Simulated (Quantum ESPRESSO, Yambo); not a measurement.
Al2O3 (Corundum), treated twice.

Symmetry: R-3c, No. 167, trigonal system. The conventional cell has a = 4.760 Å, b = 4.760 Å, c = 12.996 Å, α = 90.00°, β = 90.00°, γ = 120.00°. Al has 6 O at 1.85 to 1.97 Å nearest. Nearest to O lie 4 Al at 1.85 to 1.97 Å. Farther neighbours and most contacts between anions are not listed.

```cif
data_structure
_symmetry_space_group_name_H-M 'P 1'
_symmetry_Int_Tables_number 1
_cell_length_a 5.1302
_cell_length_b 5.1302
_cell_length_c 5.1302
_cell_angle_alpha 55.287
_cell_angle_beta 55.287
_cell_angle_gamma 55.287
_cell_volume 85.02
loop_
_atom_site_label
_atom_site_type_symbol
_atom_site_fract_x
_atom_site_fract_y
_atom_site_fract_z
_atom_site_occupancy
Al1 Al 0.35216 0.35216 0.35216 1
Al2 Al 0.14784 0.14784 0.14784 1
Al3 Al 0.64784 0.64784 0.64784 1
Al4 Al 0.85216 0.85216 0.85216 1
O5 O 0.55668 0.94332 0.25000 1
O6 O 0.25000 0.55668 0.94332 1
O7 O 0.94332 0.25000 0.55668 1
O8 O 0.44332 0.05668 0.75000 1
O9 O 0.75000 0.44332 0.05668 1
O10 O 0.05668 0.75000 0.44332 1
```

The cell and positions come from the Crystallography Open Database and are kept as given unless a step says otherwise.

The first (Yambo, G0W0 on PBE, norm-conserving files, 4×4×4 mesh, 82 bands, screening to 74.8 eV, Godby-Needs plasmon pole) moved the gap on the mesh from 6.27 eV to 8.38 eV.

**Question.** What gap does the second give (Yambo, evGW0 on PBE, norm-conserving files, 4×4×4 mesh, 82 bands, screening to 74.8 eV, Godby-Needs plasmon pole, carried to self-consistency)?

8.71 eV, that is +0.34 eV from the first. Updating the levels in G widens the gap a little.

Wall times in the study that this comes from, which may hold more runs than are used here (PBE, Al2O3, 10 atoms, cutoff 72 Ry), on shared hosts:

| program | run | k-mesh | bands | hardware | wall time |
| --- | --- | --- | --- | --- | --- |
| Quantum ESPRESSO's pw.x | SCF | 6×6×6 | – | 8 MPI ranks of Arm Neoverse V2 | 32 s |
| Quantum ESPRESSO's pw.x | states at fixed density | 4×4×4 | 82 | 8 MPI ranks of Arm Neoverse V2 | 12 s |

Each time is that of one step. Some steps read the files of earlier runs, which need not all be listed here.

[Paths, hosts, dates, memory and timing lines, banners, echoed tables and standing remarks are left out of the program output.]

[Logs are printed without paths, hosts, clocks, repeated set-up lines and the standing remarks that a program may print on its own settings, such as how far it seeks lower states.]

[Runs of the session that timed out or met a known fault of the program may be left out.]

[Hosts, paths, dates, database ids (printed as entryN), source tags and the programs' standing remarks are cut or masked in the printed files.]

[This study's Quantum ESPRESSO runs used version 7.5.]
